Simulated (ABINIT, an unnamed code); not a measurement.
# Rb (Im-3m): phonons and their coupling to the electrons, part 3 of 6

How strong is the electron-phonon coupling in Rb (Im-3m)?

ABINIT 10.8.3; DFT PBE, scalar-relativistic, plane waves, PseudoDojo norm-conserving pseudopotentials.

So far. Step 3 (Relaxation): The volume changes by +3.9 % in this run and stands +3.9 % from the first cell. Step 4 (Self-consistent run for the response): The cell stands at -0.23 GPa: the relaxation ran with a smoothed and higher cutoff, and the difference is a stress of the finite basis. The relaxed cell has a = 5.677 Å (conventional setting).

The database entry behind the starting cell lists a temperature near 78 K, so it need not match the best structure at ambient conditions.

### Step 7. Interpolated phonon bands

anaddb transforms the dynamical matrices to force constants and back along the path; points of the mesh come back as solved, but for the sum rule and, in polar crystals, the LO-TO term at Γ; the rest is interpolation.

anaddb.abi reads:

```
ddb_filepath "all_DDB"
output_file "anaddb.abo"
outdata_prefix "anaddb"
ifcflag 1
ngqpt 4 4 4
nqshft 1
q1shft 0.0 0.0 0.0
asr 1
chneut 0
dipdip 0
dipquad 0
quadquad 0
enunit 0
eivec 0
nph1l 62
qph1l 
    0.0 0.0 0.0 1.0
    0.05 -0.05 0.05 1.0
    0.1 -0.1 0.1 1.0
    0.15 -0.15 0.15 1.0
    0.2 -0.2 0.2 1.0
    0.25 -0.25 0.25 1.0
    0.3 -0.3 0.3 1.0
    0.35 -0.35 0.35 1.0
    0.4 -0.4 0.4 1.0
    0.45 -0.45 0.45 1.0
    0.5 -0.5 0.5 1.0
    0.45 -0.45 0.5 1.0
    0.4 -0.4 0.5 1.0
    0.35 -0.35 0.5 1.0
    0.3 -0.3 0.5 1.0
    0.25 -0.25 0.5 1.0
    0.2 -0.2 0.5 1.0
    0.15 -0.15 0.5 1.0
    0.1 -0.1 0.5 1.0
    0.05 -0.05 0.5 1.0
    0.0 0.0 0.5 1.0
    0.0 0.0 0.45 1.0
    0.0 0.0 0.4 1.0
    0.0 0.0 0.35 1.0
    0.0 0.0 0.3 1.0
    0.0 0.0 0.25 1.0
    0.0 0.0 0.2 1.0
    0.0 0.0 0.15 1.0
    0.0 0.0 0.1 1.0
    0.0 0.0 0.05 1.0
    0.0 0.0 0.0 1.0
    0.025 0.025 0.025 1.0
    0.05 0.05 0.05 1.0
    0.075 0.075 0.075 1.0
    0.1 0.1 0.1 1.0
    0.125 0.125 0.125 1.0
    0.15 0.15 0.15 1.0
    0.175 0.175 0.175 1.0
    0.2 0.2 0.2 1.0
    0.225 0.225 0.225 1.0
    0.25 0.25 0.25 1.0
    0.275 0.175 0.275 1.0
    0.3 0.1 0.3 1.0
    0.325 0.025 0.325 1.0
    0.35 -0.05 0.35 1.0
    0.375 -0.125 0.375 1.0
    0.4 -0.2 0.4 1.0
    0.425 -0.275 0.425 1.0
    0.45 -0.35 0.45 1.0
    0.475 -0.425 0.475 1.0
    0.5 -0.5 0.5 1.0
    0.25 0.25 0.25 1.0
    0.225 0.225 0.275 1.0
    0.2 0.2 0.3 1.0
    0.175 0.175 0.325 1.0
    0.15 0.15 0.35 1.0
    0.125 0.125 0.375 1.0
    0.1 0.1 0.4 1.0
    0.075 0.075 0.425 1.0
    0.05 0.05 0.45 1.0
    0.025 0.025 0.475 1.0
    0.0 0.0 0.5 1.0
```

mrgddb.in reads:

```
all_DDB
merged
8
dfpt_gammao_DDB
dfpt_qo_DS1_DDB
dfpt_qo_DS2_DDB
dfpt_qo_DS3_DDB
dfpt_qo_DS4_DDB
dfpt_qo_DS5_DDB
dfpt_qo_DS6_DDB
dfpt_qo_DS7_DDB
```

The run is started by

```
> mrgddb < mrgddb.in > mrgddb.log
> OMP_NUM_THREADS=1 anaddb anaddb.abi > anaddb.log
```

Numbers of over 12 decimals in the logs are rounded to 6 here.

anaddb.abo, the main output file:

```text
[banners, grids, parts of the stress and lines that vanish by symmetry left out]
-outvars_anaddb: echo values of input variables ----------------------

 Flags :
[...]
Phonon wavevector (reduced coordinates) :  0.00000  0.00000  0.00000
 Phonon energies in Hartree :
[...]
Phonon frequencies in cm-1    :
-  0.000000E+00  0.000000E+00  0.000000E+00
[...]
Phonon wavevector (reduced coordinates) :  0.05000 -0.05000  0.05000
 Phonon energies in Hartree :
[...]
Phonon frequencies in cm-1    :
-  6.461693E+00  6.461693E+00  8.117773E+00
[...]
Phonon wavevector (reduced coordinates) :  0.10000 -0.10000  0.10000
 Phonon energies in Hartree :
[...]
Phonon frequencies in cm-1    :
-  1.287421E+01  1.287421E+01  1.579568E+01
[...]
Phonon wavevector (reduced coordinates) :  0.15000 -0.15000  0.15000
 Phonon energies in Hartree :
[...]
Phonon frequencies in cm-1    :
-  1.912388E+01  1.912388E+01  2.266392E+01
  Phonon wavevector (reduced coordinates) :  0.20000 -0.20000  0.20000
 Phonon energies in Hartree :
[...]
Phonon frequencies in cm-1    :
-  2.502812E+01  2.502812E+01  2.849263E+01
  Phonon wavevector (reduced coordinates) :  0.25000 -0.25000  0.25000
 Phonon energies in Hartree :
[...]
Phonon frequencies in cm-1    :
-  3.038693E+01  3.038693E+01  3.323597E+01
  Phonon wavevector (reduced coordinates) :  0.30000 -0.30000  0.30000
 Phonon energies in Hartree :
[...]
Phonon frequencies in cm-1    :
-  3.503465E+01  3.503465E+01  3.700674E+01
  Phonon wavevector (reduced coordinates) :  0.35000 -0.35000  0.35000
 Phonon energies in Hartree :
[...]
Phonon frequencies in cm-1    :
-  3.884654E+01  3.884654E+01  3.996644E+01
  Phonon wavevector (reduced coordinates) :  0.40000 -0.40000  0.40000
 Phonon energies in Hartree :
[...]
Phonon frequencies in cm-1    :
-  4.170869E+01  4.170869E+01  4.219030E+01
  Phonon wavevector (reduced coordinates) :  0.45000 -0.45000  0.45000
 Phonon energies in Hartree :
[...]
Phonon frequencies in cm-1    :
-  4.349882E+01  4.349882E+01  4.361429E+01
  Phonon wavevector (reduced coordinates) :  0.50000 -0.50000  0.50000
 Phonon energies in Hartree :
[...]
Phonon frequencies in cm-1    :
-  4.411008E+01  4.411008E+01  4.411008E+01
  Phonon wavevector (reduced coordinates) :  0.45000 -0.45000  0.50000
 Phonon energies in Hartree :
[...]
Phonon frequencies in cm-1    :
-  4.349968E+01  4.380464E+01  4.416529E+01
  Phonon wavevector (reduced coordinates) :  0.40000 -0.40000  0.50000
 Phonon energies in Hartree :
[...]
Phonon frequencies in cm-1    :
-  4.170552E+01  4.291378E+01  4.433297E+01
  Phonon wavevector (reduced coordinates) :  0.35000 -0.35000  0.50000
 Phonon energies in Hartree :
[...]
Phonon frequencies in cm-1    :
-  3.883390E+01  4.150929E+01  4.461535E+01
[...]
Phonon wavevector (reduced coordinates) :  0.17500  0.17500  0.32500
 Phonon energies in Hartree :
[...]
Phonon frequencies in cm-1    :
-  2.701678E+01  3.429415E+01  4.143906E+01
  Phonon wavevector (reduced coordinates) :  0.15000  0.15000  0.35000
 Phonon energies in Hartree :
[...]
Phonon frequencies in cm-1    :
-  2.396042E+01  3.362182E+01  4.300974E+01
  Phonon wavevector (reduced coordinates) :  0.12500  0.12500  0.37500
 Phonon energies in Hartree :
[...]
Phonon frequencies in cm-1    :
-  2.081884E+01  3.283156E+01  4.432587E+01
  Phonon wavevector (reduced coordinates) :  0.10000  0.10000  0.40000
 Phonon energies in Hartree :
[...]
Phonon frequencies in cm-1    :
-  1.766619E+01  3.199060E+01  4.539072E+01
  Phonon wavevector (reduced coordinates) :  0.07500  0.07500  0.42500
 Phonon energies in Hartree :
[...]
Phonon frequencies in cm-1    :
-  1.462032E+01  3.118506E+01  4.620970E+01
  Phonon wavevector (reduced coordinates) :  0.05000  0.05000  0.45000
 Phonon energies in Hartree :
[...]
Phonon frequencies in cm-1    :
-  1.188882E+01  3.051171E+01  4.678892E+01
  Phonon wavevector (reduced coordinates) :  0.02500  0.02500  0.47500
 Phonon energies in Hartree :
[...]
Phonon frequencies in cm-1    :
-  9.849946E+00  3.006248E+01  4.713389E+01
  Phonon wavevector (reduced coordinates) :  0.00000  0.00000  0.50000
 Phonon energies in Hartree :
[...]
Phonon frequencies in cm-1    :
-  9.060908E+00  2.990448E+01  4.724843E+01
-
```

Numbers from this step:

| Item | Value |
| --- | --- |
| lowest frequency on the path | 0 cm⁻¹ |

Anaddb. Phonon branches along the path, in cm⁻¹:

```
    point  branch 1  branch 2  branch 3
        Γ         0         0         0
  halfway        30        30        33
        H        44        44        44
  halfway        30        38        46
        N         9        30        47
  halfway         7        21        33
        Γ         0         0         0
  halfway        19        19        38
        P        35        35        35
  halfway        24        42        42
        H        44        44        44
jump to P        35        35        35
  halfway        21        33        44
        N         9        30        47
```

The phonon branches as a text plot (rows in cm⁻¹):

```
     46 |                ******                               ***
     44 |          ******      *                       ****
     42 |         *   **        *           ***     ***  *  **
     40 |        *      *                      *   *    *
     38 |        *     * *                 *     **        *
     36 |       *
     34 |       *       * *                     *      *   ***
     32 |     **           *     *        *    *           *  *
     30 |     **         *  **                *  *             **
     29 |    *                **                      *
     27 |                 *     * *      *   *              *
     25 |    *                                    *          *
     23 |   *                               *        *
     21 |                        * *               **
     19 |   *                           *  *
     17 |  *                      *                           *
     15 |                  *        *     *
     13 |  *                       *                           *
     11 |                   *            *
      9 | *                  ****   *  *                        *
      7 | *                      *   *  *
      5 |                         ** *
      3 |                           *  *
      1 |*                           **
         Γ           H       N        Γ         P        H|P    N
```

All branches are real along the path.

### Step 8. Density of states

Sums over the zone need many more wavevectors than were solved, so the interpolation is sampled on a dense mesh.

anaddb.abi reads:

```
ddb_filepath "all_DDB"
output_file "anaddb.abo"
outdata_prefix "anaddb"
ifcflag 1
ngqpt 4 4 4
nqshft 1
q1shft 0.0 0.0 0.0
asr 1
chneut 0
dipdip 0
dipquad 0
quadquad 0
prtdos 2
ng2qpt 11 11 11
dosdeltae 4.5563e-06
ntemper 11
temperinc 100.0
tempermin 0.0
```

The run is started by

```
> OMP_NUM_THREADS=1 anaddb anaddb.abi > anaddb.log
```

anaddb.abo, the main output file:

```text
[banners, grids, parts of the stress and lines that vanish by symmetry left out]
-outvars_anaddb: echo values of input variables ----------------------

 Flags :
     ifcflag         1
 Miscellaneous information :
         asr         1
      chneut         0
 Interatomic Force Constants Inputs :
      dipdip         0
     dipquad         0
    quadquad         0
      ifcana         0
      ifcout         0
 Description of grid 1 :
        brav         1
       ngqpt         4         4         4
      nqshft         1
      q1shft
                     0.00000000E+00  0.00000000E+00  0.00000000E+00
 Phonon DOS information :
   dosdeltae  4.55630000E-06
    dossmear  4.55633525E-06
 Description of grid 2 (Fourier interp. or BZ sampling):
      ng2qpt        11        11        11
      ngrids         4
      q2shft         0.00000000E+00  0.00000000E+00  0.00000000E+00

================================================================================

 read the DDB information and perform some checks

  ==== Info on the Cryst% object ====
 Real(R)+Recip(G) space primitive vectors, cartesian coordinates (Bohr,Bohr^-1):
 R(1)= -5.3636535  5.3636535  5.3636535  G(1)=  0.0000000  0.0932200  0.0932200
 R(2)=  5.3636535 -5.3636535  5.3636535  G(2)=  0.0932200  0.0000000  0.0932200
 R(3)=  5.3636535  5.3636535 -5.3636535  G(3)=  0.0932200  0.0932200  0.0000000
 Unit cell volume ucvol=  6.1722306E+02 bohr^3
 Angles (23,13,12)=  1.09471221E+02  1.09471221E+02  1.09471221E+02 degrees
 Time-reversal symmetry is present
 Reduced atomic positions [iatom, xred, symbol]:
    1)    0.0000000  0.0000000  0.0000000  Rb

 DDB file with 8 blocks has been read.

================================================================================

 Calculation of the interatomic forces

       Homogeneous q point set in the B.Z.
 Grid q points  :       64
  1)   0.00000000E+00  0.00000000E+00  0.00000000E+00
  2)   2.50000000E-01  0.00000000E+00  0.00000000E+00
  3)   5.00000000E-01  0.00000000E+00  0.00000000E+00
  4)  -2.50000000E-01  0.00000000E+00  0.00000000E+00
  5)   0.00000000E+00  2.50000000E-01  0.00000000E+00
  6)   2.50000000E-01  2.50000000E-01  0.00000000E+00
  7)   5.00000000E-01  2.50000000E-01  0.00000000E+00
  8)  -2.50000000E-01  2.50000000E-01  0.00000000E+00
  9)   0.00000000E+00  5.00000000E-01  0.00000000E+00
 10)   2.50000000E-01  5.00000000E-01  0.00000000E+00
 11)   5.00000000E-01  5.00000000E-01  0.00000000E+00
 12)  -2.50000000E-01  5.00000000E-01  0.00000000E+00
 13)   0.00000000E+00 -2.50000000E-01  0.00000000E+00
 14)   2.50000000E-01 -2.50000000E-01  0.00000000E+00
[...]
58)   2.50000000E-01  5.00000000E-01 -2.50000000E-01
 59)   5.00000000E-01  5.00000000E-01 -2.50000000E-01
 60)  -2.50000000E-01  5.00000000E-01 -2.50000000E-01
 61)   0.00000000E+00 -2.50000000E-01 -2.50000000E-01
 62)   2.50000000E-01 -2.50000000E-01 -2.50000000E-01
 63)   5.00000000E-01 -2.50000000E-01 -2.50000000E-01
 64)  -2.50000000E-01 -2.50000000E-01 -2.50000000E-01

 The interatomic forces have been obtained

================================================================================

 Calculation of phonon density of states

 Average speed of sound partial sums:     0.4735346336E-03 (at units)
-                                   =           1.0359 [km/s]

 Debye frequency from partial sums:     0.2167810698E-03 (Ha)
-                                 =     0.1426350919E+01 (THz)
-Debye temperature from partial sums:     0.6845404770E+02 (K)

 Average speed of sound:     0.2839920657E-03 (at units)
-                      =           0.6213 [km/s]

 Debye frequency from DOS:     0.1300097172E-03 (Ha)
-                        =     0.8554228459E+00 (THz)
-Debye temperature from DOS:     0.4105382168E+02 (K)

-
```

This step gave:

- share of modes beyond 3i cm⁻¹ on the dense interpolated mesh: 0
- zero-point energy per atom: 5.68 meV
- heat capacity at 300 K: 24.89 J/(mol atoms K)
- vibrational entropy at 300 K: 74.94 J/(mol atoms K)

The phonon density of states has structure finer than the step of the table below, so its rows give means over 2.5 cm⁻¹, whole bins alone (the curve runs from -30 to 77 cm⁻¹). Peaks (cm⁻¹: height): 44.00: 0.264.

Tetrahedra. Table of phonon density of states by wavenumber; means over each step:

```
wavenumber (cm⁻¹)  phonon density of states (1/cm⁻¹/cell)
             -2.5                                       0
              0.0                                  1.2e-4
              2.5                                 0.00133
              5.0                                 0.00376
              7.5                                  0.0105
             10.0                                  0.0297
             12.5                                  0.0515
             15.0                                  0.0607
             17.5                                  0.0727
             20.0                                  0.0775
             22.5                                  0.0619
             25.0                                  0.0613
             27.5                                  0.0678
             30.0                                  0.0876
             32.5                                  0.0940
             35.0                                  0.0849
             37.5                                  0.0754
             40.0                                  0.0801
             42.5                                   0.148
             45.0                                   0.134
             47.5                                 0.00880
             50.0                                       0
```

Harmonic thermodynamic functions per atom, summed over the density of states scaled to three modes an atom; melting is ignored. Thermodynamic functions:

```
T (K)  F_vib (meV/atom)  S (J/mol-atom/K)  C_V (J/mol-atom/K)
    0              5.68                 0                   0
   50             -2.27             31.11               23.24
  100            -23.16             47.74                24.5
  200            -82.51             64.86               24.83
  300            -155.3             74.94               24.89
  400            -236.9             82.11               24.91
  500              -325             87.67               24.93
  600            -418.2             92.21               24.93
  700            -515.9             96.06               24.93
  800            -617.2             99.39               24.94
  900            -721.7             102.3               24.94
 1000            -829.2               105               24.94
```

At 300 K the heat capacity has reached 100 % of the Dulong-Petit value.

### Step 9. Levels on a dense mesh

The coupling is a sum over pairs of states at the Fermi level and needs a much denser mesh than the density does.

nscf.abi reads:

```
# bands on a dense mesh
iscf -2
getden_filepath "gso_DEN"
tolwfr 1.0d-16
nbdbuf 2
prtwf 1

# basis, mesh and filling
ecut 20.0
ngkpt 16 16 16
nshiftk 1
shiftk 0.0 0.0 0.0
istwfk *1
occopt 7
tsmear 0.01
nband 10
nstep 100
diemac 1000000.0
prtebands 0
prtgsr 0

# cell and atoms
acell 9.290120454 9.290120454 9.290120454
rprim 
    -0.5773502692 0.5773502692 0.5773502692
    0.5773502692 -0.5773502692 0.5773502692
    0.5773502692 0.5773502692 -0.5773502692
ntypat 1
znucl 37
natom 1
typat 1
xred 
    0.0 0.0 0.0
pp_dirpath "./pseudo"
pseudos "Rb.upf"
```

The run is started by

```
> OMP_NUM_THREADS=1 mpirun -n 4 abinit nscf.abi > nscf.log
```

nscf.abo, the main output file:

```text
[banners, grids, parts of the stress and lines that vanish by symmetry left out]
- input  file    -> nscf.abi
- output file    -> nscf.abo
- root for input  files -> nscfi
[...]
Symmetries : space group Im -3 m (#229); Bravais cI (body-center cubic)
[...]
mpw =        2661          nfft =       64000          nkpt =         145
[...]
== DATASET  1 ==================================================================
[...]
cutoff_energies: {ecut:  20.0, pawecutdg:  -1.0, }
[...]
-outvars: echo values of variables after computation
            acell      9.2901204540E+00  9.2901204540E+00  9.2901204540E+00 Bohr
================================================================================
```

[end of part 3 of 6]

[Host names and launcher messages were left out of these logs when they were recorded.]

[Logs are printed without paths, hosts, clocks, repeated set-up lines and the standing remarks that a program may print on its own settings, such as how far it seeks lower states.]

[Hosts, paths, dates, database ids (printed as entryN), source tags and the programs' standing remarks are cut or masked in the printed files.]
